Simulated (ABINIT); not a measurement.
# TlBr (Pm-3m): G0W0 with ABINIT, start to end, part 2 of 3

Aim: the G0W0 gap of TlBr (Pm-3m) on PBE with spin-orbit coupling, step by step.

ABINIT 10.8.3; PBE and many-body steps on it, plane waves. Known limits of the many-body steps: not at the basis limit; screening head approximate; coarse k mesh.

So far. Step 2 (Ground state): The gap is indirect, with the least direct gap 0.40 eV higher.

### 3. Bands along the symmetry lines

Level of this step: DFT, PBE with spin-orbit coupling, plane waves, norm-conserving pseudopotentials (ABINIT).

Levels along a band path, at the cheap level, show where the edges lie and whether the meshes to come will hold them.

run.abi

```
acell 3*1.0 Angstrom
rprim 
  3.980000000000 0.000000000000 0.000000000000
  0.000000000000 3.980000000000 0.000000000000
  0.000000000000 0.000000000000 3.980000000000
ntypat 2
znucl 81 35
natom 2
typat 1 2
xred 
  0.000000000000 0.000000000000 0.000000000000
  0.500000000000 0.500000000000 0.500000000000
pp_dirpath "pseudos"
pseudos "Tl.upf, Br.upf"
ecut 34
nspinor 2
iscf -2
irdden 1
kptopt 0
nkpt 26
kpt 
  0.00000000 0.00000000 0.00000000
  0.00000000 0.12500000 0.00000000
  0.00000000 0.25000000 0.00000000
  0.00000000 0.37500000 0.00000000
  0.00000000 0.50000000 0.00000000
  0.12500000 0.50000000 0.00000000
  0.25000000 0.50000000 0.00000000
  0.37500000 0.50000000 0.00000000
  0.50000000 0.50000000 0.00000000
  0.37500000 0.37500000 0.00000000
  0.25000000 0.25000000 0.00000000
  0.12500000 0.12500000 0.00000000
  0.00000000 0.00000000 0.00000000
  0.12500000 0.12500000 0.12500000
  0.25000000 0.25000000 0.25000000
  0.37500000 0.37500000 0.37500000
  0.50000000 0.50000000 0.50000000
  0.37500000 0.50000000 0.37500000
  0.25000000 0.50000000 0.25000000
  0.12500000 0.50000000 0.12500000
  0.00000000 0.50000000 0.00000000
  0.50000000 0.50000000 0.50000000
  0.50000000 0.50000000 0.37500000
  0.50000000 0.50000000 0.25000000
  0.50000000 0.50000000 0.12500000
  0.50000000 0.50000000 0.00000000
istwfk *1
nband 54
nbdbuf 6
tolwfr 1e-08
nstep 40
prtwf 0
prtvol 0
indata_prefix "in"
outdata_prefix "out"
tmpdata_prefix "tmp"
```

The run is started by

```sh
OMP_NUM_THREADS=1 mpirun -n 8 abinit run.abi > log
```

Numbers of over 12 decimals in the logs are rounded to 6 here.

The program printed:

```text
.Version 10.8.3 of ABINIT. v10.8.2 released Aug 2026.

 Symmetries : space group Pm -3 m (#221); Bravais cP (primitive cubic)
[... echo of the input left out ...]
== DATASET  1 ==================================================================
-   mpi_nproc: 8, omp_nthreads: 1 (-1 if OMP is not activated)

--- !DatasetInfo
iteration_state: {dtset: 1, }
dimensions: {natom: 2, nkpt: 26, mband: 54, nsppol: 1, nspinor: 2, nspden: 1, mpw: 4068, }
cutoff_energies: {ecut:  34.0, pawecutdg:  -1.0, }
electrons: {nelect:   3.80000000E+01, charge:   0.00000000E+00, occopt:   1.00000000E+00, tsmear:   1.00000000E-02, }

 Real(R)+Recip(G) space primitive vectors, cartesian coordinates (Bohr,Bohr^-1):
 R(1)=  7.5211100  0.0000000  0.0000000  G(1)=  0.1329591  0.0000000  0.0000000
 R(2)=  0.0000000  7.5211100  0.0000000  G(2)=  0.0000000  0.1329591  0.0000000
 R(3)=  0.0000000  0.0000000  7.5211100  G(3)=  0.0000000  0.0000000  0.1329591
 Unit cell volume ucvol=  4.2544735E+02 bohr^3
 Angles (23,13,12)=  9.00000000E+01  9.00000000E+01  9.00000000E+01 degrees

 getcut: wavevector=  0.0000  0.0000  0.0000  ngfft=  40  40  40
         ecut(hartree)=     34.000   => boxcut(ratio)=   2.02616

--- Pseudopotential description ------------------------------------------------
- Tl Generated using ONCVPSP code by D. R. Hamann
- 81.00000  21.00000  180507                  znucl, zion, pspdat
12 -101130 2 -1 2130                          pspcod,pspxc,lmax,lloc,mmax
     nproj     2     4     4     0
     spin-orbit psp
        nprojso     4     4     0
  pspatm : epsatm=   25.89585144
         --- l  ekb(1:nproj) -->
             0    1.953713   16.513386
             1    7.636031    1.323770    0.007350    0.002786
             2    3.910244    0.556719    0.001370    0.000086
  spin-orbit 1    1.448340   -0.382073    0.091366   -0.016378
  spin-orbit 2    0.176669   -0.062355    0.016968   -0.000612
 pspatm: atomic psp has been read  and splines computed

- Br Generated using ONCVPSP code by D. R. Hamann
- 35.00000  17.00000  180506                  znucl, zion, pspdat
12 -101130 2 -1 1110                          pspcod,pspxc,lmax,lloc,mmax
     nproj     2     3     2     0
     spin-orbit psp
        nprojso     4     3     0
  pspatm : epsatm=   32.01374315
         --- l  ekb(1:nproj) -->
             0    0.885446    8.479379
             1    5.494348    0.996687    0.011796
             2   -9.088878   -4.053638
  spin-orbit 1    0.454428   -0.253788    0.061449   -0.000653
  spin-orbit 2    0.018228    0.011893   -0.000059
 pspatm: atomic psp has been read  and splines computed

--------------------------------------------------------------------------------

================================================================================
 prteigrs : about to open file out_EIG
 Non-SCF case, kpt    1 (  0.00000  0.00000  0.00000), residuals and eigenvalues=
[...]
Non-SCF case, kpt    2 (  0.00000  0.12500  0.00000), residuals and eigenvalues=
[...]
Non-SCF case, kpt    3 (  0.00000  0.25000  0.00000), residuals and eigenvalues=
[...]
Non-SCF case, kpt   25 (  0.50000  0.50000  0.12500), residuals and eigenvalues=
[...]
Non-SCF case, kpt   26 (  0.50000  0.50000  0.00000), residuals and eigenvalues=
[...]
--- !ResultsGS
iteration_state: {dtset: 1, }
comment   : Summary of ground state results
lattice_vectors:
- [  7.5211100,   0.0000000,   0.0000000, ]
- [  0.0000000,   7.5211100,   0.0000000, ]
- [  0.0000000,   0.0000000,   7.5211100, ]
lattice_lengths: [   7.52111,    7.52111,    7.52111, ]
lattice_angles: [ 90.000,  90.000,  90.000, ] # degrees, (23, 13, 12)
lattice_volume:   4.2544735E+02
convergence: {deltae:  0.000E+00, res2:  0.000E+00, residm:  9.994E-09, diffor:  0.000E+00, }
etotal    :  -3.27298106E+02
entropy   :   0.00000000E+00
fermie    :   1.42286540E-01
cartesian_stress_tensor: null
pressure_GPa: null
xred      :
- [  0.0000E+00,   0.0000E+00,   0.0000E+00, Tl]
- [  5.0000E-01,   5.0000E-01,   5.0000E-01, Br]
cartesian_forces: null
force_length_stats: {min: null, max: null, mean: null, }

 Integrated electronic density in atomic spheres:
 ------------------------------------------------
 Atom  Sphere_radius  Integrated_density
    1        2.00000         17.32134534
    2        2.00000         14.18948829
================================================================================

 ----iterations are completed or convergence reached----

 Mean square residual over all n,k,spin=   52.387E-10; max=  99.943E-10
 reduced coordinates (array xred) for    2 atoms
       0.000000000000      0.000000000000      0.000000000000
       0.500000000000      0.500000000000      0.500000000000

 cartesian coordinates (angstrom) at end:
    1      0.000000     0.000000     0.000000
    2      1.990000     1.990000     1.990000
 length scales=  1.889726125908  1.889726125908  1.889726125908 bohr
              =  1.000000000000  1.000000000000  1.000000000000 angstroms
 prteigrs : about to open file out_EIG
 Eigenvalues (hartree) for nkpt=  26  k points:
 kpt#   1, nband= 54, wtk=  1.00000, kpt=  0.0000  0.0000  0.0000 (reduced coord)
[...]
kpt#   2, nband= 54, wtk=  1.00000, kpt=  0.0000  0.1250  0.0000 (reduced coord)
[...]
kpt#   3, nband= 54, wtk=  1.00000, kpt=  0.0000  0.2500  0.0000 (reduced coord)
[...]
kpt#  25, nband= 54, wtk=  1.00000, kpt=  0.5000  0.5000  0.1250 (reduced coord)
[...]
0.54501    0.54501    0.58137    0.58137    0.68099    0.68188
 kpt#  26, nband= 54, wtk=  1.00000, kpt=  0.5000  0.5000  0.0000 (reduced coord)
[...]
0.03016    0.03016    0.03323    0.03323    0.11403    0.11403    0.29612    0.29612
   0.32978    0.32978    0.41460    0.41460    0.42401    0.42401    0.52029    0.52029
   0.52795    0.52795    0.52911    0.52911    0.66710    0.66921

== END DATASET(S) ==============================================================
================================================================================

 -outvars: echo values of variables after computation  --------
            nband          54
             nkpt          26
          spgroup         221
 [... the other variables as echoed above ...]

 Calculation completed.
```

Run time: 61 s. Hardware: 8 MPI ranks of AMD EPYC 7R43, shared host; peak memory 0.76 GiB; 8 min of CPU time.

Numbers from this step:

```
gap                        : 1.240 eV
k of the valence top       : 0, 0.5, 0
k of the conduction bottom : 0.5, 0.5, 0.5
least direct gap           : 1.642 eV
```

The gap is 1.240 eV, as in the run before at this level.

Electronic bands along the path, in eV, zero at the top of the highest filled band:

```csv
point,band 35,band 36,band 37,band 38,band 39,band 40,band 41,band 42
Γ,-1.18,-1.18,-1.18,-1.18,5.63,5.63,6.99,6.99
halfway,-0.95,-0.95,-0.86,-0.86,3.73,3.73,5.90,5.90
X,-0.68,-0.68,0.00,0.00,1.64,1.64,5.14,5.14
halfway,-1.21,-1.21,-0.77,-0.77,3.13,3.13,4.92,4.92
M,-2.97,-2.97,-0.77,-0.77,4.19,4.19,5.10,5.10
halfway,-0.99,-0.99,-0.38,-0.38,3.30,3.30,5.24,5.24
Γ,-1.18,-1.18,-1.18,-1.18,5.63,5.63,6.99,6.99
halfway,-1.75,-1.75,-0.61,-0.61,3.58,3.58,4.79,4.79
R,-1.85,-1.85,-1.85,-1.85,1.24,1.24,2.43,2.43
halfway,-1.55,-1.55,-1.34,-1.34,2.91,2.91,3.85,3.85
X,-0.68,-0.68,0.00,0.00,1.64,1.64,5.14,5.14
jump to R,-1.85,-1.85,-1.85,-1.85,1.24,1.24,2.43,2.43
halfway,-2.50,-2.50,-1.41,-1.41,2.70,2.70,3.66,3.66
M,-2.97,-2.97,-0.77,-0.77,4.19,4.19,5.10,5.10
```

### 4. Empty states on the mesh, 4×4×4 mesh, 164 bands

The sums over transitions need many empty states on a uniform mesh; this step solves for them.

run.abi

```
acell 3*1.0 Angstrom
rprim 
  3.980000000000 0.000000000000 0.000000000000
  0.000000000000 3.980000000000 0.000000000000
  0.000000000000 0.000000000000 3.980000000000
ntypat 2
znucl 81 35
natom 2
typat 1 2
xred 
  0.000000000000 0.000000000000 0.000000000000
  0.500000000000 0.500000000000 0.500000000000
pp_dirpath "pseudos"
pseudos "Tl.upf, Br.upf"
ecut 34
nspinor 2
ngkpt 4 4 4
nshiftk 1
shiftk 0 0 0
kptopt 1
chksymbreak 0
iscf -2
irdden 1
istwfk *1
nband 164
nbdbuf 14
tolwfr 1e-09
nstep 60
prtvol 0
indata_prefix "in"
outdata_prefix "out"
tmpdata_prefix "tmp"
```

The program printed:

```text
.Version 10.8.3 of ABINIT. v10.8.2 released Aug 2026.

 Symmetries : space group Pm -3 m (#221); Bravais cP (primitive cubic)
[... echo of the input left out ...]
== DATASET  1 ==================================================================
-   mpi_nproc: 8, omp_nthreads: 1 (-1 if OMP is not activated)
-    --> not optimal distribution: autoparal keyword recommended in input file <--

--- !DatasetInfo
iteration_state: {dtset: 1, }
dimensions: {natom: 2, nkpt: 10, mband: 164, nsppol: 1, nspinor: 2, nspden: 1, mpw: 4068, }
cutoff_energies: {ecut:  34.0, pawecutdg:  -1.0, }
electrons: {nelect:   3.80000000E+01, charge:   0.00000000E+00, occopt:   1.00000000E+00, tsmear:   1.00000000E-02, }

 Real(R)+Recip(G) space primitive vectors, cartesian coordinates (Bohr,Bohr^-1):
 R(1)=  7.5211100  0.0000000  0.0000000  G(1)=  0.1329591  0.0000000  0.0000000
 R(2)=  0.0000000  7.5211100  0.0000000  G(2)=  0.0000000  0.1329591  0.0000000
 R(3)=  0.0000000  0.0000000  7.5211100  G(3)=  0.0000000  0.0000000  0.1329591
 Unit cell volume ucvol=  4.2544735E+02 bohr^3
 Angles (23,13,12)=  9.00000000E+01  9.00000000E+01  9.00000000E+01 degrees

 getcut: wavevector=  0.0000  0.0000  0.0000  ngfft=  40  40  40
         ecut(hartree)=     34.000   => boxcut(ratio)=   2.02616

--- Pseudopotential description ------------------------------------------------
- Tl Generated using ONCVPSP code by D. R. Hamann
- 81.00000  21.00000  180507                  znucl, zion, pspdat
12 -101130 2 -1 2130                          pspcod,pspxc,lmax,lloc,mmax
     nproj     2     4     4     0
     spin-orbit psp
        nprojso     4     4     0
  pspatm : epsatm=   25.89585144
         --- l  ekb(1:nproj) -->
             0    1.953713   16.513386
             1    7.636031    1.323770    0.007350    0.002786
             2    3.910244    0.556719    0.001370    0.000086
  spin-orbit 1    1.448340   -0.382073    0.091366   -0.016378
  spin-orbit 2    0.176669   -0.062355    0.016968   -0.000612
 pspatm: atomic psp has been read  and splines computed

- Br Generated using ONCVPSP code by D. R. Hamann
- 35.00000  17.00000  180506                  znucl, zion, pspdat
12 -101130 2 -1 1110                          pspcod,pspxc,lmax,lloc,mmax
     nproj     2     3     2     0
     spin-orbit psp
        nprojso     4     3     0
  pspatm : epsatm=   32.01374315
         --- l  ekb(1:nproj) -->
             0    0.885446    8.479379
             1    5.494348    0.996687    0.011796
             2   -9.088878   -4.053638
  spin-orbit 1    0.454428   -0.253788    0.061449   -0.000653
  spin-orbit 2    0.018228    0.011893   -0.000059
 pspatm: atomic psp has been read  and splines computed

--------------------------------------------------------------------------------

================================================================================
 prteigrs : about to open file out_EIG
 Non-SCF case, kpt    1 (  0.00000  0.00000  0.00000), residuals and eigenvalues=
  3.33E-10  5.69E-10  3.82E-10  7.17E-10  2.38E-10  3.36E-10  4.41E-10  7.57E-10
  7.14E-11  3.68E-10  4.02E-10  6.82E-10  5.27E-11  9.08E-11  9.36E-11  1.27E-10
  4.66E-11  6.90E-11  1.48E-10  2.46E-10  2.66E-10  2.89E-10  4.69E-10  9.79E-10
[...]
1.59E-05  1.64E-05  3.07E-06  1.06E-05
 -4.4552E+00 -4.4552E+00 -2.9942E+00 -2.9942E+00 -2.2515E+00 -2.2515E+00
 -2.2515E+00 -2.2515E+00 -2.0687E+00 -2.0687E+00 -2.0687E+00 -2.0687E+00
 -2.0288E+00 -2.0288E+00 -2.0288E+00 -2.0288E+00 -2.0288E+00 -2.0288E+00
[...]
1.8433E+00  1.8433E+00  1.8774E+00  1.8774E+00  1.8774E+00  1.8774E+00
  2.0046E+00  2.0052E+00  2.0059E+00  2.0063E+00  2.0086E+00  2.0097E+00
  2.0100E+00  2.0100E+00
 prteigrs : prtvol=0 or 1, do not print more k-points.

--- !ResultsGS
iteration_state: {dtset: 1, }
comment   : Summary of ground state results
lattice_vectors:
- [  7.5211100,   0.0000000,   0.0000000, ]
- [  0.0000000,   7.5211100,   0.0000000, ]
- [  0.0000000,   0.0000000,   7.5211100, ]
lattice_lengths: [   7.52111,    7.52111,    7.52111, ]
lattice_angles: [ 90.000,  90.000,  90.000, ] # degrees, (23, 13, 12)
lattice_volume:   4.2544735E+02
convergence: {deltae:  0.000E+00, res2:  0.000E+00, residm:  9.990E-10, diffor:  0.000E+00, }
etotal    :  -3.27298106E+02
entropy   :   0.00000000E+00
fermie    :   1.42286540E-01
cartesian_stress_tensor: null
pressure_GPa: null
xred      :
- [  0.0000E+00,   0.0000E+00,   0.0000E+00, Tl]
- [  5.0000E-01,   5.0000E-01,   5.0000E-01, Br]
cartesian_forces: null
force_length_stats: {min: null, max: null, mean: null, }

 Integrated electronic density in atomic spheres:
 ------------------------------------------------
 Atom  Sphere_radius  Integrated_density
    1        2.00000         17.32134534
    2        2.00000         14.18948829
================================================================================

 ----iterations are completed or convergence reached----

 Mean square residual over all n,k,spin=   44.951E-11; max=  99.902E-11
 reduced coordinates (array xred) for    2 atoms
       0.000000000000      0.000000000000      0.000000000000
       0.500000000000      0.500000000000      0.500000000000

 cartesian coordinates (angstrom) at end:
    1      0.000000     0.000000     0.000000
    2      1.990000     1.990000     1.990000
 length scales=  1.889726125908  1.889726125908  1.889726125908 bohr
              =  1.000000000000  1.000000000000  1.000000000000 angstroms
 prteigrs : about to open file out_EIG
 Eigenvalues (hartree) for nkpt=  10  k points:
 kpt#   1, nband=164, wtk=  0.01563, kpt=  0.0000  0.0000  0.0000 (reduced coord)
[...]
1.80997    1.80997    1.83137    1.83137    1.83674    1.83674    1.84327    1.84327
   1.87740    1.87740    1.87740    1.87740    2.00456    2.00515    2.00595    2.00634
   2.00858    2.00965    2.01002    2.01003
 prteigrs : prtvol=0 or 1, do not print more k-points.

== END DATASET(S) ==============================================================
================================================================================

 -outvars: echo values of variables after computation  --------
            nband         164
             nkpt          10
          spgroup         221
 [... the other variables as echoed above ...]

 Calculation completed.
```

Wall time 2.7 min (8 MPI ranks); peak memory 0.85 GiB; 22 min of CPU time.

Numbers from this step:

- gap: 1.240 eV
- k of the valence top: 0.5, 0, 0
- k of the conduction bottom: 0.5, 0.5, 0.5
- least direct gap: 1.642 eV
- k points computed: 10
- lowest point of the top converged band, above the valence top: 46.11 eV

On this mesh the gap is 1.240 eV.

### 5. Screening, 4×4×4 mesh, 150 bands, screening to 119.7 eV

The RPA dielectric matrix is built and inverted for each q.

This step: RPA screening on PBE with spin-orbit coupling, plane waves, norm-conserving pseudopotentials.

Edit run.abi of step 4 so:

```diff
@@ -21,10 +21,11 @@
 chksymbreak 0
-iscf -2
-irdden 1
 istwfk *1
-nband 164
-nbdbuf 14
-tolwfr 1e-09
-nstep 60
-prtvol 0
+occopt 1
+irdwfk 1
+optdriver 3
+nband 150
+ecuteps 4.4
+inclvkb 0
+awtr 1
+symchi 1
 indata_prefix "in"
```

The program printed:

```text
.Version 10.8.3 of ABINIT. v10.8.2 released Aug 2026.

 Symmetries : space group Pm -3 m (#221); Bravais cP (primitive cubic)
[... echo of the input left out ...]
== DATASET  1 ==================================================================
-   mpi_nproc: 8, omp_nthreads: 1 (-1 if OMP is not activated)

--- !DatasetInfo
iteration_state: {dtset: 1, }
dimensions: {natom: 2, nkpt: 10, mband: 150, nsppol: 1, nspinor: 2, nspden: 1, mpw: 4068, }
cutoff_energies: {ecut:  34.0, pawecutdg:  -1.0, }
electrons: {nelect:   3.80000000E+01, charge:   0.00000000E+00, occopt:   1.00000000E+00, tsmear:   1.00000000E-02, }

 SCREENING: Calculation of the susceptibility and dielectric matrices

 Based on a program developped by R.W. Godby, V. Olevano, G. Onida, and L. Reining.
 Incorporated in ABINIT by V. Olevano, G.-M. Rignanese, and M. Torrent.
.Using double precision arithmetic ; gwpc =  8

[... cell and pseudopotentials left out ...]
--------------------------------------------------------------------------------

 ==== K-mesh for the wavefunctions ====
 Number of points in the irreducible wedge :    10
[... list of points left out ...]
 Together with 48 symmetry operations and time-reversal symmetry
 yields    64 points in the full Brillouin Zone.

 ==== Q-mesh for the screening function ====
 Number of points in the irreducible wedge :    10
[... list of points left out ...]
 Together with 48 symmetry operations and time-reversal symmetry
 yields    64 points in the full Brillouin Zone.

 setmesh: FFT mesh size selected  =    27x   27x   27
          total number of points  =        19683

 vcoul_init : cutoff-mode = AUXILIARY_FUNCTION
 q-points for optical limit:   1
     1)      0.000010    0.000020    0.000030

- screening: taking advantage of time-reversal symmetry
- Maximum band index for partially occupied states nbvw = 38
- Remaining bands to be divided among processors   nbcw = 112
- Number of bands treated by each node ~14

 Number of electrons calculated from density =   38.0000; Expected =   38.0000
 average of density, n =  0.089318
 r_s =    1.3878
 omega_plasma =   28.8287 [eV]

 calculating chi0 at frequencies [eV] :
  1    0.000000E+00    0.000000E+00
  2    0.000000E+00    2.882866E+01

--------------------------------------------------------------------------------
  q-point number  1        q = ( 0.000000, 0.000000, 0.000000) [r.l.u.]
--------------------------------------------------------------------------------
[... chi0 elements left out ...]
 For q-point:  0.000010 0.000020 0.000030
  dielectric constant =   6.9807
  dielectric constant without local fields =   8.0284

  Average fulfillment of the sum rule on Im[epsilon] for q-point    1 :     48.32  [%]
[... wings left out ...]
  q-point number  2        q = ( 0.250000, 0.000000, 0.000000) [r.l.u.]
--------------------------------------------------------------------------------
[... chi0 elements left out ...]
  Average fulfillment of the sum rule on Im[epsilon] for q-point    2 :     65.68  [%]

 [... 8 further q-points ...]
```

It took 2.6 min on 8 MPI ranks; peak memory 3.7 GiB.

This step gave:

| Quantity | Value |
| --- | --- |
| ε∞ with local fields, on this mesh, along the program's q direction | 6.981 |
| the same without local fields | 8.028 |
| plasma frequency | 28.83 eV |
| plane waves in the screening matrix | 179 |

Local fields lower ε∞ by 13 %. On a Γ-centred mesh this coarse the value itself is usually too large, while a short band sum pulls it down.

[end of part 2 of 3]

[Paths, hosts, dates, memory and timing lines, banners, echoed tables and standing remarks are left out of the program output.]

[Logs are printed without paths, hosts, clocks, repeated set-up lines and the standing remarks that a program may print on its own settings, such as how far it seeks lower states.]

[Runs of the session that timed out or met a known fault of the program may be left out.]

[Hosts, paths, dates, database ids (printed as entryN), source tags and the programs' standing remarks are cut or masked in the printed files.]

[G0W0 gaps are taken among the corrected bands and points alone; a level outside them can change the order at an edge.]

[Where the unnamed code stands beside ABINIT at settings called matched, ABINIT's density can come from a denser mesh and the files from another edition; pairs whose starting gaps differed by over 0.03 eV were left out, so agreement reads better than it is.]
